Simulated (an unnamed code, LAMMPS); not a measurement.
# A frame of liquid K2Si2O5 from 1350 K, run at 400 K (126 atoms): a short ab initio trajectory

Aim: follow a frame of liquid K2Si2O5 from 1350 K, run at 400 K (126 atoms) for a short time with forces from DFT, then look at structure and electrons in the last frame.

Calculated with the unnamed code; Kohn-Sham DFT, PBE, PAW (set soft_2), plane waves.

### Step 1. The starting structure

The cell holds 126 atoms: 28 K, 70 O and 28 Si. Its edges and angles: a = 13.179 Å, b = 13.179 Å, c = 13.179 Å, α = 90.0°, β = 90.0°, γ = 90.0°. 126 atoms (28 K, 70 O, 28 Si) placed at random at 2.18 g/cm³, melted at 4500 K for 20 ps at fixed volume with the Morse and Coulomb pair potential with partial charges (Pedone, Malavasi, Menziani, Cormack and Segre, J. Phys. Chem. B 110, 11780 (2006)). Snapshot at the end of a hold of 20 ps at 1350 K and fixed volume.

Before any run, some limits are plain. The network of bonds at the start is that of the classical potential that made the cell. The cell was made at 1350 K but the dynamics is set to 400 K: the trajectory isn't one at 1350 K. Sampling is at Γ alone, for a cell whose shortest periodic width is 13 Å.

### Step 2. How the cell was made

A classical potential makes the cell.

This step: classical MD, Morse and Coulomb pair potential with partial charges (Pedone, Malavasi, Menziani, Cormack and Segre, J. Phys. Chem. B 110, 11780 (2006)) (LAMMPS 22 Jul 2025 - Update 4).

Contents of in.lmp:

```
# melt-quench of K28O70Si28
units metal
atom_style charge
boundary p p p
region box block 0 13.1792 0 13.1792 0 13.1792
create_box 3 box
mass 1 39.0983   # K
mass 2 15.9990   # O
mass 3 28.0850   # Si
create_atoms 1 random 28 353695 NULL overlap 1.5 maxtry 2000
create_atoms 2 random 70 353702 NULL overlap 1.5 maxtry 2000
create_atoms 3 random 28 353709 NULL overlap 1.5 maxtry 2000
pair_style hybrid/overlay pedone 5.5 coul/long 8.0
pair_coeff * * coul/long
pair_coeff 1 2 pedone 0.011612 2.062605 3.305308 5   # K-O
pair_coeff 2 2 pedone 0.042395 1.379316 3.618701 22   # O-O
pair_coeff 2 3 pedone 0.340554 2.006700 2.100000 1   # Si-O
set type 1 charge 0.6
set type 2 charge -1.2
set type 3 charge 2.4
kspace_style pppm 1.0e-4
neigh_modify delay 0 every 1 check yes
thermo_style custom step time temp pe press density
thermo_modify norm yes
timestep 0.002
thermo 100
min_style cg
minimize 1e-4 1e-4 200 2000
reset_timestep 0
velocity all create 4500 353696 mom yes dist gaussian
fix lim all nve/limit 0.05
fix lan all langevin 4500 4500 0.2 353697 zero yes
thermo 500
run 1000 post no
# [... 10 lines left out ...]
compute msd all msd com yes
thermo 2500
fix md all nvt temp 1350 1350 0.2
run 10000 post no
print "== T1350: mean square displacement over the hold $(c_msd[4]:%.2f) A^2"
unfix md
uncompute msd
write_dump all custom T1350.dump id type xs ys zs modify sort id
```

Started as:

```console
> lmp -in in.lmp -log none -nocite
```

Numbers of over 12 decimals in the logs are rounded to 6 here.

Output:

```text
LAMMPS (22 Jul 2025 - Update 4)
Created orthogonal box = (0 0 0) to (13.1792 13.1792 13.1792)
Created 28 atoms
Created 70 atoms
Created 28 atoms
PPPM initialization ...
  G vector (1/distance) = 0.38542757
  grid = 15 15 15
  estimated relative force accuracy = 3.759066e-05
   Step          Time           Temp          PotEng         Press         Density
         0   0              0             -0.8372425      406867.24      2.1769925
        93   0.186          0             -12.699696     -6166.5108      2.1769925
Minimization stats:
  Stopping criterion = energy tolerance
  Energy initial, next-to-last, final =
       -0.837242503029   -12.698534966907  -12.6996959170233
  Force two-norm initial, final = 294.81913 2.7494494
  Iterations, force evaluations = 93 107
   Step          Time           Temp          PotEng         Press         Density
[... 8 lines left out ...]
      4998   9.996          4413.7332     -12.21566       29353.698      2.1769925
      6664   13.328         4516.7319     -12.201512      52362.995      2.1769925
      8330   16.66          4402.4015     -12.204932      29881.633      2.1769925
      9996   19.992         4887.0498     -12.251099      39592.915      2.1769925
[... 1 line left out ...]
   Step          Time           Temp          PotEng         Press         Density
[... 5 lines left out ...]
   Step          Time           Temp          PotEng         Press         Density
[... 2 lines left out ...]
     20000   40             1377.5391     -12.760193      12637.972      2.1769925
     22500   45             1288.2708     -12.750302      1619.9672      2.1769925
     25000   50             1211.6995     -12.765157      10620.619      2.1769925
     26000   52             1387.0954     -12.748526      19723.865      2.1769925
== T1350: mean square displacement over the hold 21.10 A^2
```

### Step 3. Single point at the start

The forces at the start show how far the geometry lies from a minimum of this functional.

Contents of input.yaml:

```yaml
crystal:
  lattice:
    - [13.1792, 0.0, 0.0]
    - [0.0, 13.1792, 0.0]
    - [0.0, 0.0, 13.1792]
  atoms:
    - { symbol: K, position: [0.22245, 0.0773, 0.14434] }
    - { symbol: K, position: [0.1162, 0.80903, 0.76725] }
    - { symbol: K, position: [0.44556, 0.95898, 0.824] }
    - { symbol: K, position: [0.56292, 0.64712, 0.95411] }
    - { symbol: K, position: [0.76667, 0.37331, 0.99923] }
    - { symbol: K, position: [0.40778, 0.07872, 0.05532] }
    - { symbol: K, position: [0.14336, 0.52392, 0.97777] }
    - { symbol: K, position: [0.03842, 0.31289, 0.20203] }
    - { symbol: K, position: [0.53719, 0.12965, 0.2629] }
    - { symbol: K, position: [0.01143, 0.05435, 0.3484] }
    - { symbol: K, position: [0.98981, 0.19736, 0.97247] }
    - { symbol: K, position: [0.72059, 0.98797, 0.50918] }
    - { symbol: K, position: [0.83153, 0.34912, 0.21158] }
    - { symbol: K, position: [0.59763, 0.62602, 0.73644] }
    - { symbol: K, position: [0.64352, 0.03487, 0.7827] }
    - { symbol: K, position: [0.76997, 0.86902, 0.94768] }
    - { symbol: K, position: [0.49869, 0.26502, 0.98136] }
    - { symbol: K, position: [0.33405, 0.3564, 0.94368] }
    - { symbol: K, position: [0.79663, 0.31847, 0.50181] }
    - { symbol: K, position: [0.17162, 0.99216, 0.76109] }
    - { symbol: K, position: [0.33424, 0.72786, 0.99158] }
    - { symbol: K, position: [0.25813, 0.88618, 0.50111] }
    - { symbol: K, position: [0.81855, 0.71337, 0.31419] }
    - { symbol: K, position: [0.90911, 0.16991, 0.57888] }
    - { symbol: K, position: [0.2096, 0.09473, 0.51615] }
    - { symbol: K, position: [0.60094, 0.53818, 0.29182] }
    - { symbol: K, position: [0.62778, 0.95153, 0.17662] }
    - { symbol: K, position: [0.69313, 0.68358, 0.49565] }
    - { symbol: O, position: [0.24445, 0.23099, 0.77803] }
    - { symbol: O, position: [0.61841, 0.51897, 0.4868] }
    - { symbol: O, position: [0.41246, 0.70001, 0.80823] }
    - { symbol: O, position: [0.91041, 0.18076, 0.15804] }
    [... 88 atom lines left out ...]
    - { symbol: Si, position: [0.44412, 0.08834, 0.5719] }
    - { symbol: Si, position: [0.14891, 0.8237, 0.2892] }
    - { symbol: Si, position: [0.67861, 0.11878, 0.02293] }
    - { symbol: Si, position: [0.30205, 0.52027, 0.21872] }
    - { symbol: Si, position: [0.00455, 0.91463, 0.11602] }
    - { symbol: Si, position: [0.00529, 0.87888, 0.49024] }
kpoints:
  mp_grid: { grid: [1, 1, 1] }
hamiltonian:
  xc: pbe
scf:
  occupations: { method: fermi_dirac, width: 0.116 }
output:
  forces: true
```

Started as:

```console
> dft run input.yaml --threads 4 --pin off --max-ram 8192MiB --backend cpu --events-out ev --progress --plain --runs-dir out
```

Output:

```text
band count auto-derived: 522 (N_el = 784.0; filled up to band 392; 518 by the electrons, moments and atoms)
Engine: dft, aarch64-unknown-linux-gnu
Pseudopotentials: kind: paw
Pseudopotential: K, paw, valence charge 9, recommended cutoff 420 eV (normal), K.paw
Pseudopotential: O, paw, valence charge 6, recommended cutoff 420 eV (normal), O.paw
Pseudopotential: Si, paw, valence charge 4, recommended cutoff 420 eV (normal), Si.paw
[... 5 lines on functional and potentials left out ...]
Crystal: 126 atoms, lattice volume = 2289.113 Å³
Basis set: ecut = 420 eV, 44713 PW (Γ), exchange–correlation on 180×180×180 points (8 copies of the dense FFT grid, shifted against one another)
Bands: 522, of which v1, the nominal top of the filled ones, is band 392 counted from 1 (391 counted from 0)
Symmetry: 1 space group operations
Space group: P1 (ITA 1), of the structure as read, at distance tolerance 1.3e-4 Å
k-points: 1
[... 7 lines on functional and potentials left out ...]
Initial density: superposition of atomic densities (neutral atoms: chi_scale 0, normalization atom), corrected by the library's trained network
Initial wavefunctions: pseudopotential atomic-orbital guess
Functional: x = pbe(κ = 0.804, μ = 0.219515), c = pbe(β = 0.066725)
SCF iter   1: F=—  HF=-100677.602765 eV  |F-HF|=—  |Δ(HF+E_count)|=         —  Δρ=2.88e-3  dr2=4.81e-1  ethr=1.77e-3  ⟨swp⟩=7.0  Hψ=2412  notcnv=0  defer=87
preconditioner: auto → Resta (q_TF=auto, 2.282 Å⁻¹)  ε∞=3.0  [insulator: Δε(μ)=1.533 eV  Ē_g=14.975 eV  σ=0.116 eV  W_gap=1.00  n_scr=460 (ndim 8)  ℏωp=20.9 eV  f_vac=0.221  D(μ)=0.07/eV (n_scr^D=0)  ε∞_Penn≈3.0]
SCF iter   2: F=—  HF=-100677.530386 eV  |F-HF|=—  |Δ(HF+E_count)|=   7.24e-2  Δρ=1.93e-3  dr2=1.20e-1  ethr=6.13e-5  ⟨swp⟩=2.0  Hψ=897  notcnv=0  defer=87
SCF iter   3: F=—  HF=-100677.515354 eV  |F-HF|=—  |Δ(HF+E_count)|=   1.50e-2  Δρ=8.88e-4  dr2=4.90e-2  ethr=1.53e-5  ⟨swp⟩=2.0  Hψ=709  notcnv=0  defer=87
SCF iter   4: F=—  HF=-100677.511155 eV  |F-HF|=—  |Δ(HF+E_count)|=   4.20e-3  Δρ=6.40e-4  dr2=1.25e-2  ethr=6.25e-6  ⟨swp⟩=3.0  Hψ=720  notcnv=0  defer=87
SCF iter   5: F=—  HF=-100677.510050 eV  |F-HF|=—  |Δ(HF+E_count)|=   1.10e-3  Δρ=2.63e-4  dr2=1.97e-3  ethr=1.60e-6  ⟨swp⟩=3.0  Hψ=922  notcnv=0  defer=100
SCF iter   6: F=—  HF=-100677.510247 eV  |F-HF|=—  |Δ(HF+E_count)|=   1.96e-4  Δρ=1.20e-4  dr2=4.07e-4  ethr=2.51e-7  ⟨swp⟩=2.0  Hψ=724  notcnv=0  defer=100
SCF iter   7: F=—  HF=-100677.510308 eV  |F-HF|=—  |Δ(HF+E_count)|=   6.17e-5  Δρ=4.29e-5  dr2=6.80e-5  ethr=5.19e-8  ⟨swp⟩=2.0  Hψ=776  notcnv=0  defer=100
SCF iter   8: F=—  HF=-100677.510923 eV  |F-HF|=—  |Δ(HF+E_count)|=   6.14e-4  Δρ=1.96e-5  dr2=1.05e-5  ethr=8.67e-9  ⟨swp⟩=2.0  Hψ=797  notcnv=0  defer=100
SCF iter   9: F=—  HF=-100677.510928 eV  |F-HF|=—  |Δ(HF+E_count)|=   5.47e-6  Δρ=1.13e-5  dr2=2.92e-6  ethr=1.33e-9  ⟨swp⟩=3.0  Hψ=747  notcnv=0  defer=100
SCF iter  10: F=—  HF=-100677.510929 eV  |F-HF|=—  |Δ(HF+E_count)|=   5.26e-7  Δρ=3.57e-6  dr2=3.63e-7  ethr=3.73e-10  ⟨swp⟩=3.0  Hψ=744  notcnv=0  defer=100
SCF iter  11: F=—  HF=-100677.510929 eV  |F-HF|=—  |Δ(HF+E_count)|=   2.72e-7  Δρ=2.24e-6  dr2=1.10e-7  ethr=1.28e-11  ⟨swp⟩=5.0  Hψ=1605  notcnv=0
SCF iter  12: F=-100677.510929 eV  HF=-100677.510929 eV  |F-HF|=2.62e-10  |Δ(HF+E_count)|=   2.28e-8  Δρ=1.11e-6  dr2=2.70e-8  ethr=1.28e-11  ⟨swp⟩=4.0  Hψ=1486  notcnv=0
SCF 1 converged in 12 iterations: F = -100677.510929 eV  dr2 = 2.70e-8
  greatest PAW one-centre occupation: 0.988 electrons in one spin orbital (limit 2), on the K atom at site 16 (counted from 0), in its partial waves of l = 0
SCF converged after 12 iterations
Free energy (F): -100677.510929 eV
Harris-Foulkes:  -100677.510929 eV  (|F-HF|=2.62e-10)
Internal energy: -100677.462459 eV  (E = F + TS)
E sigma→0 (E₀):  -100677.486694 eV
Entropy (-TS):   -0.048470 eV (-0.385 meV/atom)
Fermi energy:    4.813340 eV
--- Per-component energies (eV) ---
  E_band       = -5281.424263
  E_kinetic    = 20916.155977
  E_local      = -62754.264024  (includes V_loc(G=0)·N_el)
  E_nonlocal   = 4422.589384
  E_hartree    = 24111.216364
  E_xc         = -10588.817503
  E_vxc        = -12639.536620  (∫ρ·V_xc dr)
  E_paw        = -47377.301245  (= ΣΔE_a)
  E_vpaw       = -3448.981706  (= ΣTr[D̂ρ^β])
  E_aug_tail   = 0.177272  (compensation charges beyond the density's cutoff)
  E_ewald      = -29407.218683
  E_smearing   = -0.048470  (= −TS)
  E_closure    = 0.000000  (closes the sum)
  Σ components = -100677.510929   (vs F -100677.510929, Δ=0.00e0)
--- Forces (eV/Å), atoms counted from 1 ---
  atom   1  K     -1.17633926     0.16923414     0.24168892
  atom   2  K     -0.93845807    -2.11966764    -0.06704825
  atom   3  K     -0.39225996    -0.45331290    -0.27275054
  atom   4  K     -0.11758463    -0.80373592     0.03673309
  atom   5  K      0.09100676     0.79232240    -0.46640182
  atom   6  K      0.60449549    -0.09564395    -0.41017713
  atom   7  K     -1.02616306     0.39926355     0.42159016
  atom   8  K      1.32343064     0.25233657     0.31830508
  atom   9  K     -0.81805734     0.63857762     1.06741981
  atom  10  K     -0.08067579     0.47602809    -0.62079016
  atom  11  K      0.05560205    -0.86921372    -0.01489793
  atom  12  K     -0.10121089    -0.03912490     0.04154193
  atom  13  K     -0.83449639    -0.16547701     0.37670899
  atom  14  K     -0.23491948     0.00043602    -0.88220819
[...]
atom 125  Si     5.68712577     4.03150129    -0.66303937
  atom 126  Si    -1.02293995    -1.44206158     1.88384498
  max |Σ_I F_I| component: 9.25e-5 eV/Å
```

Wall time 32 s (4 threads of Arm Neoverse V2, shared host); peak memory 3.1 GiB; 2.1 min of CPU time.

The run gave:

```yaml
free_energy: -100677.5109 eV
free_energy_per_atom: -799.0279 eV/atom
scf_cycles: 12
r_m_s_force_component: 2.575 eV/Å
longest_force: 11.05 eV/Å
fermi_energy: 4.813 eV
```

The r.m.s. force component of 2.6 eV/Å sets the starting point.

Length of the force by element:

```
element  coordination  atoms  mean length of the force (eV/Å)  spread  least  most
      K           all     28                             1.10   0.464  0.116  2.32
      O           all     70                             3.78    2.56  0.628  11.0
     Si           all     28                             5.51    2.35   2.14  10.4
```

(Part 1 of 3 ends here.)

[Logs are printed without paths, hosts, clocks, repeated set-up lines and the standing remarks that a program may print on its own settings, such as how far it seeks lower states.]

[Hosts, paths, dates, database ids (printed as entryN), source tags and the programs' standing remarks are cut or masked in the printed files.]
